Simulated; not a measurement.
# ZnCu2SiS4: unfolded bands, part 2 of 3

How much of the parent's band structure survives the superstructure in ZnCu2SiS4?

DFT, LDA, plane-wave PAW, default files, scalar-relativistic.

So far: Set-up; Unfolding onto the small cell.

**2. Unfolding onto the small cell (continued)**

The DOS has structure finer than the step of the table below, so its rows give means over 0.5 eV, whole bins alone (the curve runs from -16.5 to 4.66 eV). Peaks (eV: height): total -13.24: 33.3, -7.24: 68.2, -3.34: 27.2, -1.74: 47.8; Cu 3d -3.34: 8.96, -1.74: 44.6; S 3p -4.54: 12.4, -3.74: 16.2, -3.54: 14.8, -3.34: 16.5; Zn 3d -7.24: 63.9; Si 3p -13.24: 4.00, -5.64: 2.01, 3.16: 2.80, 3.56: 2.83.

* holds the states left over by the projection beside any projected weight of its own, shared among the starred shells. The DOS by E, zero at the valence-band maximum; means over each step; 7 of 11 lines; values in states/eV/cell:

```
E (eV)    total    Cu 3d    S 3p    Zn 3d    Si 3p     S 3s    Cu 4s
 -15.5        0        0       0        0        0        0        0
 -15.0     2.20  0.00858  0.0831  0.00366   0.0109     1.28    0.229
 -14.5     5.80   0.0493   0.283   0.0293   0.0183     3.69    0.237
 -14.0   0.0454   3.2e-4  2.8e-4   1.4e-4  0.00571   0.0317  0.00413
 -13.5     17.0    0.203  0.0809    0.148     2.09     13.1    0.789
 -13.0     6.97    0.116  0.0170   0.0911    0.816     5.77   0.0847
 -12.5        0        0       0        0        0        0        0
 -12.0        0        0       0        0        0        0        0
 -11.5        0        0       0        0        0        0        0
 -11.0        0        0       0        0        0        0        0
 -10.5        0        0       0        0        0        0        0
 -10.0        0        0       0        0        0        0        0
  -9.5        0        0       0        0        0        0        0
  -9.0        0        0       0        0        0        0        0
  -8.5     6.16   0.0873    2.54     1.01  0.00995    0.730    0.141
  -8.0     1.84   0.0296   0.717    0.406  0.00386    0.243   0.0237
  -7.5     25.3   0.0498    1.91     22.7    0.339   0.0913    0.120
  -7.0     14.7   0.0687    1.22     12.5   0.0751    0.304    0.119
  -6.5     2.68   0.0825    1.55    0.172    0.289   0.0526   0.0504
  -6.0     8.97    0.313    5.49    0.484     1.07    0.221    0.567
  -5.5     8.92    0.453    5.69    0.373     1.20    0.232    0.690
  -5.0     9.30    0.718    6.19    0.314    0.990    0.270    0.419
  -4.5     11.3     1.27    7.88    0.265    0.725    0.262    0.588
  -4.0     10.7     2.00    7.50    0.198    0.254    0.159    0.367
  -3.5     21.7     6.79    13.6    0.423    0.118    0.112    0.172
  -3.0     14.4     4.18    9.03    0.560   0.0838   0.0944   0.0858
  -2.5        0        0       0        0        0        0        0
  -2.0     21.1     20.0   0.458   0.0190    0.129   0.0686   0.0590
  -1.5     25.3     21.4    2.57   0.0594    0.268    0.334   0.0786
  -1.0     18.9     12.8    4.60   0.0542    0.288    0.407   0.0715
  -0.5     13.7     7.55    5.36   0.0541    0.147    0.139   0.0344
   0.0     1.06    0.521   0.489  0.00450  0.00716  0.00537  0.00198
   0.5        0        0       0        0        0        0        0
   1.0  0.00168   5.1e-5  1.9e-4        0   8.5e-5   4.6e-4   1.9e-4
   1.5    0.530   0.0161  0.0919   6.9e-4   0.0750   0.0834   0.0201
   2.0     3.57   0.0841   0.723  0.00598    0.605    0.398   0.0742
   2.5     7.24    0.185    1.64   0.0106     1.12    0.637    0.345
   3.0     9.86    0.183    1.92   0.0106     2.12    0.828     1.00
   3.5     9.21    0.158    1.81   0.0104     2.28    0.590    0.860
   4.0     7.57   0.0857    1.41  0.00591     1.24    0.292    0.679
```

Simulated valence spectra by photon energy, shown to 13 eV, since a deeper line would dwarf them at some energies; the 100 % can be that line's tail at the edge; this run's widths, added to any smearing of the DOS itself: Gaussian 0.35 eV, Lorentzian 0.1 eV. Table of intensity by binding energy, zero at the valence-band maximum; values in % of the maximum within 13 eV:

```
binding energy (eV)  21.2 eV  150 eV  1486.7 eV  5414.7 eV  9251.7 eV
               -1.0    0.560   0.357      0.315      0.349      0.217
               -0.5     1.06   0.649      0.569      0.606      0.364
                0.0     7.22    3.52       3.09       3.08       1.69
                0.5     46.7    24.2       21.2       21.6       12.2
                1.0     51.0    38.3       33.1       35.7       21.8
                1.5     48.9    57.9       47.9       44.1       24.2
                2.0     32.9    51.0       41.1       33.7       16.5
                2.5     6.30    3.62       3.16       3.16       1.79
                3.0     70.8    19.5       18.7       21.4       12.5
                3.5     98.1    26.4       25.2       28.7       16.9
                4.0     57.5    11.9       12.6       20.3       15.1
                4.5     60.1    10.4       12.5       26.5       22.5
                5.0     45.4    7.60       9.72       23.3       20.8
                5.5     40.7    6.73       8.93       22.9       21.2
                6.0     38.3    6.67       9.43       28.0       27.5
                6.5     14.2    4.21       5.44       14.0       13.6
                7.0     22.5    41.3       42.4       43.0       25.4
                7.5     30.5    60.3       60.1       50.3       24.2
                8.0     8.27    4.78       6.69       16.6       14.5
                8.5     17.0    5.53       10.2       35.4       33.2
                9.0     1.03   0.577      0.799       2.01       1.78
                9.5    0.428   0.299      0.390      0.904      0.787
               10.0    0.279   0.204      0.283      0.740      0.663
               10.5    0.206   0.157      0.246      0.771      0.717
               11.0    0.162   0.133      0.252      0.954      0.914
               11.5        -   0.127      0.311       1.39       1.36
               12.0        -   0.149      0.490       2.48       2.46
               12.5        -   0.283       1.24       6.82       6.81
```

Maxima picked by a test of local sharpness, so broad peaks and shoulders can be missing; peaks within 0.45 eV of a curve's cut are left out. Valence peaks, by row, the first 40 of 43 rows:

```
photon energy (eV)  binding energy (eV)  height (% of the maximum within 13 eV)  main shell  its share (%)
              21.2                8.319                                   25.42        S 3p          86.76
              21.2                7.319                                   48.82       Zn 3d          60.08
              21.2                5.719                                   44.59        S 3p          94.98
              21.2                5.169                                   44.88        S 3p          94.96
              21.2                4.569                                   61.67        S 3p          94.91
              21.2                3.369                                     100        S 3p          88.99
              21.2                1.769                                   55.42       Cu 3d          80.47
              21.2               0.7185                                   53.53        S 3p          70.75
               150                14.62                                   4.011        S 3s          70.66
               150                13.32                                   11.88        S 3s          81.51
               150                8.319                                   8.875       Zn 3d          59.01
               150                7.319                                     100       Zn 3d          97.67
               150                5.769                                   7.426        S 3p          49.23
               150                4.569                                   10.51        S 3p           48.2
               150                3.319                                   28.48       Cu 3d          65.99
               150                1.769                                   83.27       Cu 3d          98.38
              1487                14.62                                      22        S 3s           79.3
              1487                13.32                                    62.7        S 3s          95.09
              1487                8.319                                   15.86       Zn 3d          32.35
              1487                7.269                                     100       Zn 3d          95.62
              1487                5.769                                   10.06        S 3p          44.78
              1487                4.569                                    12.8        S 3p           48.8
              1487                3.319                                   26.98       Cu 3d          54.86
              1487                1.769                                   67.24       Cu 3d          95.96
              5415                14.62                                   125.2        S 3s          80.87
              5415                13.32                                   358.7        S 3s          96.49
              5415                8.319                                   53.28        S 3s          41.96
              5415                7.269                                   86.56       Zn 3d          81.93
              5415                6.119                                   28.86       Zn 4s          44.63
              5415                5.219                                   23.73        S 3p          25.57
              5415                4.619                                   28.06        S 3p           29.5
              5415                3.319                                   30.01        S 3p          42.09
              5415                1.769                                    55.8       Cu 3d          81.85
              9252                14.62                                   125.4        S 3s          80.75
              9252                13.32                                   359.8        S 3s          96.14
              9252                8.319                                   49.49        S 3s          45.15
              9252                7.269                                   43.36       Zn 3d          65.74
              9252                6.119                                   28.93       Zn 4s          54.28
              9252                5.219                                   21.44       Cu 4s          33.91
              9252                4.619                                   24.27       Cu 4s          30.49
```

The intensity has structure finer than the step of the table below, so its rows give means over 1 eV, whole bins alone (the curve runs from -16.5 to 1.46 eV). Peaks (eV: height): Zn L-alpha -7.2: 99.3; Cu L-alpha -1.6: 99.7; S K-beta -3.4: 99.8, -0.8: 41.6; S K-beta, E along x -3.5: 101, -0.5: 39.5; S K-beta, E along y -3.4: 98.3, -0.8: 45.0.

Shapes are the site's partial DOS without matrix elements, which overweights lines from ligand s bands. The intensity by emission energy less the core level's binding energy, zero at the valence-band maximum; means over each step; 7 of 12 lines; values in % of the unpolarised maximum:

```
emission energy less the core level's binding energy (eV)  Zn L-alpha  Cu L-alpha  S K-beta  S K-beta, E along x  S K-beta, E along y  S K-beta, E along z  S L2,3
                                                      -16       0.226       0.128     0.436                0.426                0.452                0.429   0.249
                                                      -15       0.357       0.242      1.37                 1.30                 1.49                 1.31    13.6
                                                      -14       0.645       0.477      1.24                 1.19                 1.33                 1.20    27.0
                                                      -13       0.938       0.664     0.892                0.861                0.948                0.868    49.0
                                                      -12       0.775       0.277     0.836                0.841                0.826                0.841   0.545
                                                      -11        1.17       0.286      1.16                 1.18                 1.12                 1.18   0.142
                                                      -10        2.26       0.361      2.02                 2.10                 1.88                 2.06  0.0825
                                                       -9        6.92       0.564      7.46                 8.31                 6.37                 7.70   0.914
                                                       -8        38.8       0.918      16.6                 17.8                 14.5                 17.6    2.96
                                                       -7        70.4        1.41      21.5                 20.5                 21.4                 22.4    1.46
                                                       -6        13.0        3.10      45.9                 44.2                 47.8                 45.7    1.44
                                                       -5        5.17        6.90      66.3                 65.8                 66.5                 66.6    2.00
                                                       -4        3.44        18.1      86.1                 88.6                 83.1                 86.6    1.26
                                                       -3        3.01        27.2      70.8                 69.7                 72.6                 69.9   0.604
                                                       -2        1.13        72.3      23.4                 22.9                 24.6                 22.7   0.907
                                                       -1       0.811        67.7      37.8                 34.3                 40.9                 38.1    2.43
                                                        0       0.473        19.0      19.0                 22.7                 18.2                 16.1   0.293
```

Sums over each group's atoms; left-over states aren't shared out by site. Site centres, by row:

```
group  element  shell  occupied states  centre of occupied part (eV)  centre up to the window's top (eV)
  Zn1       Zn     4s            1.541                        -7.385                              -1.919
  Zn1       Zn     3d            19.94                        -7.144                              -7.131
  Cu3       Cu     4s            2.465                         -7.45                              -2.283
  Cu3       Cu     3d            39.32                        -1.949                              -1.898
   S7        S     3s            6.905                        -12.49                              -10.96
   S7        S     3p            19.27                         -4.09                              -3.264
  S11        S     3s            3.446                        -12.43                              -10.86
  S11        S     3p            9.695                        -4.032                              -3.312
  S13        S     3s            3.444                        -12.47                              -10.88
  S13        S     3p            9.671                        -4.076                              -3.306
 Si15       Si     3s            2.181                        -10.58                              -5.558
 Si15       Si     3p             4.47                         -7.65                              -2.334
```

Window up to 4.7 eV. Shell moments, by row:

```
element  shell  occupied states an atom  centre of occupied part (eV)  rms width of occupied part (eV)  centre up to the window's top (eV)  rms width up to the window's top (eV)
     Zn     4s                   0.7704                        -7.385                            3.763                              -1.919                                  5.873
     Zn     3d                    9.972                        -7.144                            1.038                              -7.131                                  1.102
     Cu     4s                   0.6163                         -7.45                            4.175                              -2.283                                  6.353
     Cu    4p*                   0.2674                        -2.744                             2.06                               2.623                                  2.626
     Cu     3d                    9.829                        -1.949                            1.372                              -1.898                                  1.456
      S     3s                    1.724                        -12.47                             3.14                              -10.91                                  5.539
      S     3p                    4.829                        -4.072                            2.101                              -3.287                                  3.035
     Si     3s                     1.09                        -10.58                            3.879                              -5.558                                  7.217
     Si     3p                    2.235                         -7.65                            4.251                              -2.334                                  6.291
     Zn    4p*                   0.2598                         -2.68                             1.95                               2.658                                  2.567
```

Shapes are the site's partial DOS without matrix elements, which overweights lines from ligand s bands. Emission peaks, by row, the first 40 of 42 rows:

```
                line  energy (eV)  height (%)
          Zn L-alpha       -7.269         100
          Cu L-alpha       -3.319       29.76
          Cu L-alpha       -1.669         100
            S K-beta       -8.269       18.05
            S K-beta       -7.169       20.82
            S K-beta       -3.469         100
            S K-beta      -0.7685       41.68
 S K-beta, E along x       -8.269       20.18
 S K-beta, E along x       -7.219       19.94
 S K-beta, E along x       -3.519       101.7
 S K-beta, E along x      -0.5685       39.57
 S K-beta, E along y       -8.269       14.93
 S K-beta, E along y       -3.419       98.47
 S K-beta, E along y      -0.8685       45.03
 S K-beta, E along z       -8.269       19.05
 S K-beta, E along z       -7.219       21.83
 S K-beta, E along z       -3.519       100.4
 S K-beta, E along z      -0.8685       42.77
              S L2,3       -14.67       28.11
              S L2,3       -13.32         100
              S L2,3       -8.319       6.009
           Si K-beta       -13.37         100
           Si K-beta       -7.269       20.85
           Si K-beta       -5.569       81.19
           Si K-beta       -1.219       19.19
Si K-beta, E along x       -13.37       102.9
Si K-beta, E along x       -7.269       16.42
Si K-beta, E along x       -5.619       107.6
Si K-beta, E along x       -1.119       21.69
Si K-beta, E along y       -13.37       97.46
Si K-beta, E along y       -7.319       22.89
Si K-beta, E along y       -6.019       63.34
Si K-beta, E along y       -4.819       74.91
Si K-beta, E along y       -1.519       15.37
Si K-beta, E along z       -13.37       99.63
Si K-beta, E along z       -7.269       23.26
Si K-beta, E along z       -5.319        82.8
Si K-beta, E along z       -1.219       21.37
             Si L2,3       -14.62       94.05
             Si L2,3       -8.319         100
```

Table of broadened DOS, unweighted empty DOS by E, zero at the valence-band maximum; read off at these points:

```
E (eV)  broadened DOS, unweighted empty DOS (states/eV/cell)
 -0.94                                                     0
 -0.74                                                     0
 -0.64                                                     0
 -0.44                                                     0
 -0.24                                                     0
 -0.04                                                     0
  0.06                                                     0
  0.26                                                     0
  0.46                                                     0
  0.66                                                1.5e-4
  0.76                                                6.6e-4
  0.96                                               0.00774
  1.16                                                0.0572
  1.26                                                 0.134
  1.46                                                 0.551
  1.66                                                  1.50
  1.86                                                  2.74
  1.96                                                  3.32
  2.16                                                  4.44
  2.36                                                  5.94
  2.46                                                  6.82
  2.66                                                  8.37
  2.86                                                  9.28
  3.06                                                  9.68
  3.16                                                  9.72
  3.36                                                  9.47
  3.56                                                  8.92
  3.76                                                  8.17
  3.86                                                  7.88
  4.06                                                  7.90
```

Recipe: projected DOS times atomic cross section and asymmetry factor (linear light, 10° from the polarisation), occupied states only, Fermi edge at 77 K, a Lorentzian width of 0.1 eV growing by 0 eV per eV of binding energy, and a resolution of 0.35 eV. Curves are cut 10 eV under the photon energy, above any shell that the free atom's threshold puts out of reach, or at the lower edge of the window: 11.2 eV at 21.2 eV, 16.6 eV at 150 eV, 16.6 eV at 1486.7 eV, 16.6 eV at 5414.7 eV and 16.6 eV at 9251.7 eV. A star in tables and legends marks shells that hold the states left over by the projection (1.3 % of the filled ones), a stand-in for orbitals that the files don't project on. Matrix elements of the solid and inelastic losses aren't modelled, nor non-dipole terms, which matter above 3 keV.

Measured cost: 92 s on 4 threads of Intel Xeon Platinum 8375C at 2.90GHz (Ice Lake), shared host (SCF, states at listed k-points, bands and DOS, LDA, ZnCu2SiS4, 16 atoms, k-mesh 4×4×4, cutoff 420 eV, dense mesh 6×6×6).

[end of part 2 of 3]

[Logs are printed without paths, hosts, clocks, repeated set-up lines and the standing remarks that a program may print on its own settings, such as how far it seeks lower states.]

[Hosts, paths, dates, database ids (printed as entryN), source tags and the programs' standing remarks are cut or masked in the printed files.]

[Maps of the electrostatic potential energy from the program leave out the sawtooth potential of an applied field or a dipole correction, so their vacuum need not be flat; work functions include it.]
